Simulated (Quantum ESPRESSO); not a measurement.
**BaFeO3 with and without spin polarisation**

Does BaFeO3 keep a moment from a parallel start?

Method: PBE with U = 2.7 eV on Fe d (ortho-atomic projectors); plane waves with GBRV 1.5 PBE potentials, no spin-orbit coupling, in Quantum ESPRESSO 7.5.

The database entry behind the starting cell differs from later determinations by our own check (an axis about 1.3 % long against later determinations), so it need not match the best structure at ambient conditions.

**1. The starting structure**

Symmetry: Pm-3m, No. 221, cubic system. Conventional cell: a = 4.020 Å, b = 4.020 Å, c = 4.020 Å, α = 90.00°, β = 90.00°, γ = 90.00°. Ba has 12 O at 2.84 Å nearest. Nearest to Fe lie 6 O at 2.01 Å. Nearest to O lie 2 Fe at 2.01 Å and 4 Ba at 2.84 Å. Farther neighbours and most contacts between anions are not listed.

The cell comes from the Crystallography Open Database.

**2. Start 1: ferro +**

The signs are those of the starting moments on the seeded atoms, the atoms that are given a moment.

pw.in

```
&CONTROL
  calculation = 'scf'
  prefix = 'pwscf'
  outdir = './tmp'
  pseudo_dir = './pseudo'
  disk_io = 'nowf'
/
&SYSTEM
  ibrav = 0
  celldm(1) = 8
  nat = 5
  ntyp = 3
  ecutwfc = 40
  ecutrho = 280
  nbnd = 33
  occupations = 'smearing'
  smearing = 'fd'
  degauss = 0.00999582
  nspin = 2
  starting_magnetization(1) = 0
  starting_magnetization(2) = 0.25
  starting_magnetization(3) = 0
/
&ELECTRONS
  conv_thr = 1d-08
  electron_maxstep = 150
  mixing_beta = 0.3
/
ATOMIC_SPECIES
Ba    137.3270 ba_pbe_v1.uspp.F.UPF
Fe     55.8450 fe_pbe_v1.5.uspp.F.UPF
O      15.9990 o_pbe_v1.2.uspp.F.UPF
CELL_PARAMETERS alat
   0.9495873776244    0.0000000000000    0.0000000000000
   0.0000000000000    0.9495873776244    0.0000000000000
   0.0000000000000    0.0000000000000    0.9495873776244
ATOMIC_POSITIONS crystal
Ba      0.0000000000    0.0000000000    0.0000000000
Fe      0.5000000000    0.5000000000    0.5000000000
O       0.5000000000    0.5000000000    0.0000000000
O       0.0000000000    0.5000000000    0.5000000000
O       0.5000000000    0.0000000000    0.5000000000
K_POINTS automatic
6 6 6 0 0 0
HUBBARD {ortho-atomic}
U Fe-3d 2.7000
```

On the command line:

```console
$ OMP_NUM_THREADS=1 mpirun -n 2 pw.x -nk 2 -in pw.in > pw.out
```

Log:

```text
Program PWSCF v.7.5 starts

     Message from routine setup:
     using ibrav=0 with symmetry is DISCOURAGED, use correct ibrav instead

     K-points division:     npool     =       2
     Subspace diagonalization in iterative solution of the eigenvalue problem:

     G-vector sticks info
     --------------------
     sticks:   dense  smooth     PW     G-vecs:    dense   smooth      PW
     Sum        1289     741    225                34697    14939    2553

     Using Slab Decomposition

     bravais-lattice index     =            0
     lattice parameter (alat)  =       8.0000  a.u.
     unit-cell volume          =     438.4043 (a.u.)^3
     number of atoms/cell      =            5
     number of atomic types    =            3
     number of electrons       =        44.00
     number of Kohn-Sham states=           33
     kinetic-energy cutoff     =      40.0000  Ry
     charge density cutoff     =     280.0000  Ry
     scf convergence threshold =      1.0E-08
     mixing beta               =       0.3000
     number of iterations used =            8  plain     mixing
     Exchange-correlation= SLA  PW   PBE  PBE
                           (   1   4   3   4   0   0   0)
     Hubbard projectors: ortho-atomic
     Hubbard parameters of DFT+U (Dudarev formulation) in eV:
     U(Fe-3d) =  2.7000

     Internal variables: lda_plus_u =T, lda_plus_u_kind = 0

     Internal variables: orbital_resolved =F, hub_pot_fix =F, apply_U = F

     celldm(1)=   8.000000  celldm(2)=   0.000000  celldm(3)=   0.000000
     celldm(4)=   0.000000  celldm(5)=   0.000000  celldm(6)=   0.000000

     crystal axes: (cart. coord. in units of alat)
               a(1) = (   0.949587   0.000000   0.000000 )
               a(2) = (   0.000000   0.949587   0.000000 )
               a(3) = (   0.000000   0.000000   0.949587 )

     reciprocal axes: (cart. coord. in units 2 pi/alat)
               b(1) = (  1.053089  0.000000  0.000000 )
               b(2) = (  0.000000  1.053089  0.000000 )
               b(3) = (  0.000000  0.000000  1.053089 )

     PseudoPot. # 1 for Ba read from file:
     ba_pbe_v1.uspp.F.UPF
     Pseudo is Ultrasoft + core correction, Zval = 10.0
     Generated by new atomic code, or converted to UPF format
     Using radial grid of  907 points,  7 beta functions with:
                l(1) =   0
                l(2) =   0
                l(3) =   1
                l(4) =   1
                l(5) =   2
                l(6) =   2
                l(7) =   3
     Q(r) pseudized with  6 coefficients,  rinner =    1.700   1.700   1.700
                                                       1.700   1.700   1.700
                                                       1.700

     PseudoPot. # 2 for Fe read from file:
     fe_pbe_v1.5.uspp.F.UPF
     Pseudo is Ultrasoft + core correction, Zval = 16.0
     Generated by new atomic code, or converted to UPF format
     Using radial grid of  861 points,  6 beta functions with:
                l(1) =   0
                l(2) =   0
                l(3) =   1
                l(4) =   1
                l(5) =   2
                l(6) =   2
     Q(r) pseudized with  8 coefficients,  rinner =    1.000   1.000   1.000
                                                       1.000   1.000

     PseudoPot. # 3 for O  read from file:
     o_pbe_v1.2.uspp.F.UPF
     Pseudo is Ultrasoft + core correction, Zval =  6.0
     Generated by new atomic code, or converted to UPF format
     Using radial grid of  737 points,  5 beta functions with:
                l(1) =   0
                l(2) =   0
                l(3) =   1
                l(4) =   1
                l(5) =   2
     Q(r) pseudized with  8 coefficients,  rinner =    0.900   0.900   0.900
                                                       0.900   0.900

     atomic species   valence    mass     pseudopotential
     Ba               10.00   137.32700     Ba( 1.00)
     Fe               16.00    55.84500     Fe( 1.00)
     O                 6.00    15.99900     O ( 1.00)

     Starting magnetic structure
     atomic species   magnetization
     Ba              0.000
     Fe              0.250
     O               0.000

     48 Sym. Ops., with inversion, found

   Cartesian axes

     site n.     atom                  positions (alat units)
         1        Ba     tau(   1) = (   0.0000000   0.0000000   0.0000000  )
         2        Fe     tau(   2) = (   0.4747937   0.4747937   0.4747937  )
         3        O      tau(   3) = (   0.4747937   0.4747937   0.0000000  )
         4        O      tau(   4) = (   0.0000000   0.4747937   0.4747937  )
         5        O      tau(   5) = (   0.4747937   0.0000000   0.4747937  )

     number of k points=    20  Fermi-Dirac smearing, width (Ry)=  0.0100
                       cart. coord. in units 2pi/alat
        k(    1) = (   0.0000000   0.0000000   0.0000000), wk =   0.0046296
        k(    2) = (   0.0000000   0.0000000   0.1755148), wk =   0.0277778
        k(    3) = (   0.0000000   0.0000000   0.3510297), wk =   0.0277778
        k(    4) = (   0.0000000   0.0000000  -0.5265445), wk =   0.0138889
        k(    5) = (   0.0000000   0.1755148   0.1755148), wk =   0.0555556
        [... 15 further k-points ...]

     Dense  grid:    34697 G-vectors     FFT dimensions: (  45,  45,  45)

     Smooth grid:    14939 G-vectors     FFT dimensions: (  32,  32,  32)

     Check: negative core charge=   -0.000019
     Generating pointlists ...
     new r_m :   0.2770 (alat units)  2.2158 (a.u.) for type    1
     new r_m :   0.1959 (alat units)  1.5668 (a.u.) for type    2
     new r_m :   0.1959 (alat units)  1.5668 (a.u.) for type    3

     Initial potential from superposition of free atoms

     starting charge      42.9850, renormalised to      44.0000

     negative rho (up, down):  4.825E-02 4.827E-02

     STARTING HUBBARD OCCUPATIONS:

     =================== HUBBARD OCCUPATIONS ===================
     ------------------------ ATOM    2 ------------------------
     Tr[ns(  2)] (up, down, total) =   5.00000  0.00000  5.00000
     Atomic magnetic moment for atom   2 =   5.00000
     [... lines left out ...]
     Number of occupied Hubbard levels =    5.0000

     Atomic wfc used for Hubbard projectors are orthogonalized

     Starting wfcs are   38 randomized atomic wfcs

     Self-consistent Calculation

     iteration #  1     ecut=    40.00 Ry     beta= 0.30
     Davidson diagonalization with overlap
     ethr =  1.00E-02,  avg # of iterations =  5.3

     =================== HUBBARD OCCUPATIONS ===================
     ------------------------ ATOM    2 ------------------------
     Tr[ns(  2)] (up, down, total) =   4.48249  0.41595  4.89843
     Atomic magnetic moment for atom   2 =   4.06654
     [... lines left out ...]
     Number of occupied Hubbard levels =    4.8984

     negative rho (up, down):  4.667E-02 4.669E-02

     total energy              =    -417.29265871 Ry
     estimated scf accuracy    <       1.29265882 Ry

     total magnetization       =     4.00 Bohr mag/cell
     absolute magnetization    =     4.33 Bohr mag/cell

     iteration #  2     ecut=    40.00 Ry     beta= 0.30
     Davidson diagonalization with overlap
     ethr =  2.94E-03,  avg # of iterations =  1.9

     negative rho (up, down):  4.627E-02 4.627E-02

     total energy              =    -417.13088523 Ry
     estimated scf accuracy    <       4.65735512 Ry

     total magnetization       =     2.73 Bohr mag/cell
     absolute magnetization    =     2.74 Bohr mag/cell

     iteration #  3     ecut=    40.00 Ry     beta= 0.30
     Davidson diagonalization with overlap
     ethr =  2.94E-03,  avg # of iterations =  2.0

     negative rho (up, down):  4.511E-02 4.512E-02

     total energy              =    -417.65255053 Ry
     estimated scf accuracy    <       0.25618465 Ry

     total magnetization       =     4.01 Bohr mag/cell
     absolute magnetization    =     4.26 Bohr mag/cell

     [... further iterations left out ...]

     iteration # 10     ecut=    40.00 Ry     beta= 0.30
     Davidson diagonalization with overlap
     ethr =  7.95E-08,  avg # of iterations =  1.1

     negative rho (up, down):  4.330E-02 4.328E-02

     total energy              =    -417.67274952 Ry
     estimated scf accuracy    <       0.00000035 Ry

     total magnetization       =     4.19 Bohr mag/cell
     absolute magnetization    =     4.35 Bohr mag/cell

     iteration # 11     ecut=    40.00 Ry     beta= 0.30
     Davidson diagonalization with overlap
     ethr =  7.92E-10,  avg # of iterations =  3.0

     negative rho (up, down):  4.331E-02 4.329E-02

     total energy              =    -417.67275057 Ry
     estimated scf accuracy    <       0.00000421 Ry

     total magnetization       =     4.19 Bohr mag/cell
     absolute magnetization    =     4.35 Bohr mag/cell

     iteration # 12     ecut=    40.00 Ry     beta= 0.30
     Davidson diagonalization with overlap
     ethr =  7.92E-10,  avg # of iterations =  2.3

     negative rho (up, down):  4.331E-02 4.329E-02

     total energy              =    -417.67275091 Ry
     estimated scf accuracy    <       0.00000029 Ry

     total magnetization       =     4.19 Bohr mag/cell
     absolute magnetization    =     4.35 Bohr mag/cell

     iteration # 13     ecut=    40.00 Ry     beta= 0.30
     Davidson diagonalization with overlap
     ethr =  6.52E-10,  avg # of iterations =  1.5

     negative rho (up, down):  4.331E-02 4.328E-02

     Magnetic moment per site  (integrated on atomic sphere of radius R)
     atom   1 (R=0.277)  charge=  6.8947  magn=  0.0075
     atom   2 (R=0.196)  charge= 13.0151  magn=  3.5197
     atom   3 (R=0.196)  charge=  5.4357  magn=  0.1124
     atom   4 (R=0.196)  charge=  5.4357  magn=  0.1124
     atom   5 (R=0.196)  charge=  5.4357  magn=  0.1124

     End of self-consistent calculation

     =================== HUBBARD OCCUPATIONS ===================
     ------------------------ ATOM    2 ------------------------
     Tr[ns(  2)] (up, down, total) =   4.77044  1.00872  5.77916
     Atomic magnetic moment for atom   2 =   3.76172
     [... lines left out ...]
     Number of occupied Hubbard levels =    5.7792

     [... lines left out ...]
     the Fermi energy is    10.0038 ev

!    total energy              =    -417.67275097 Ry
     estimated scf accuracy    <          4.8E-09 Ry
     smearing contrib. (-TS)   =      -0.00664120 Ry
     internal energy E=F+TS    =    -417.66610977 Ry

     The total energy is F=E-TS. E is the sum of the following terms:
     one-electron contribution =    -209.74857800 Ry
     hartree contribution      =     129.35652506 Ry
     xc contribution           =     -78.85124320 Ry
     ewald contribution        =    -258.52214828 Ry
     Hubbard energy            =       0.09933465 Ry

     total magnetization       =     4.19 Bohr mag/cell
     absolute magnetization    =     4.35 Bohr mag/cell

     convergence has been achieved in  13 iterations

=------------------------------------------------------------------------------=
   JOB DONE.
=------------------------------------------------------------------------------=
```

Run time: 50 s. Hardware: 2 MPI ranks of Arm Neoverse N1, shared host; peak memory 0.43 GiB.

Spin moment in the atom's sphere by atom:

```csv
atom,spin moment in the atom's sphere (μB)
Ba1,0.01
Fe2,3.52
O3,0.11
O4,0.11
O5,0.11
```

Numbers from this step:

```yaml
smearing_term_ts: 0.09036 eV
magnetization: 4.189 μB
absolute_magnetization: 4.348 μB
final_state: ferromagnetic
```

Spin density in the ac plane at fractional y = 0.500, with atoms of Fe and O within 0.2 Å of it.

Values in e/Å³, 14 rows by 14 columns, each cell a mean:
```
 0.0  0.0  0.0  0.0  0.0  0.1  0.1  0.0  0.1  0.0  0.0  0.0  0.0  0.0
 0.0  0.0  0.0  0.0  0.0  0.0 -0.1 -0.1  0.0  0.0  0.0  0.0  0.0  0.0
 0.0  0.0  0.0  0.0  0.0  0.0  0.0  0.0  0.0  0.0  0.0  0.0  0.0  0.0
 0.0  0.0  0.0  0.0  0.0  0.0  0.1  0.1  0.1  0.0  0.0  0.0  0.0  0.0
 0.1  0.0  0.0  0.0  0.1  0.3  0.5  0.6  0.4  0.1  0.0  0.0  0.0  0.0
 0.2  0.0  0.0  0.0  0.2  1.1  2.9  3.3  1.6  0.4  0.1  0.0  0.0  0.1
 0.2 -0.1 -0.1  0.0  0.3  2.0  6.7  7.6  3.3  0.6  0.1  0.0 -0.1  0.0
 0.2 -0.1  0.0  0.0  0.3  1.8  5.8  6.7  2.9  0.5  0.1  0.0 -0.1  0.1
 0.1  0.0  0.0  0.0  0.2  0.7  1.8  2.0  1.1  0.3  0.0  0.0  0.0  0.1
 0.0  0.0  0.0  0.0  0.1  0.2  0.3  0.3  0.2  0.1  0.0  0.0  0.0  0.0
 0.0  0.0  0.0  0.0  0.0  0.0  0.0  0.0  0.0  0.0  0.0  0.0  0.0  0.0
 0.0  0.0  0.0  0.0  0.0  0.0  0.0 -0.1  0.0  0.0  0.0  0.0  0.0  0.0
 0.0  0.0  0.0  0.0  0.0  0.0 -0.1 -0.1  0.0  0.0  0.0  0.0  0.0  0.0
 0.0  0.0  0.0  0.0  0.0  0.1  0.2  0.2  0.2  0.1  0.0  0.0  0.0  0.0
```
Columns run along a (4.0 Å), rows up along c (4.0 Å). Atoms in or near the plane, at fractional coordinates: Fe at (0.50, 0.50), O at (0.50, 0.00), O at (0.00, 0.50).

Valence density in the ac plane at fractional y = 0.500, with atoms of Fe and O within 0.2 Å of it. It is the smooth field of the valence electrons, not physical close to the nuclei.

Ten steps, logarithmic in the rise over the least value, from '0' (0 e/Å³) to '9' (22 e/Å³), each cell a mean:
```
00013577631000
00012455421000
00001233210000
11101122210011
43211345321123
65323689732246
76424899952357
76423799842357
54322578631245
32111234311123
11001222210011
00001344321000
00012466531000
00013577641000
```
Columns run along a (4.0 Å), rows up along c (4.0 Å). Atoms in or near the plane, at fractional coordinates: Fe at (0.50, 0.50), O at (0.50, 0.00), O at (0.00, 0.50).

(Continued in part 2 of 2.)

[Logs and program files are shortened in this print: banners, set-up blocks, solver, clock and traceback lines can be left out without a mark of their own.]

[Logs are printed without paths, hosts, clocks, repeated set-up lines and the standing remarks that a program may print on its own settings, such as how far it seeks lower states.]

[Hosts, paths, dates, database ids (printed as entryN), source tags and the programs' standing remarks are cut or masked in the printed files.]

[Where a cell is said to come from a database of computed structures, the database is the Materials Project.]
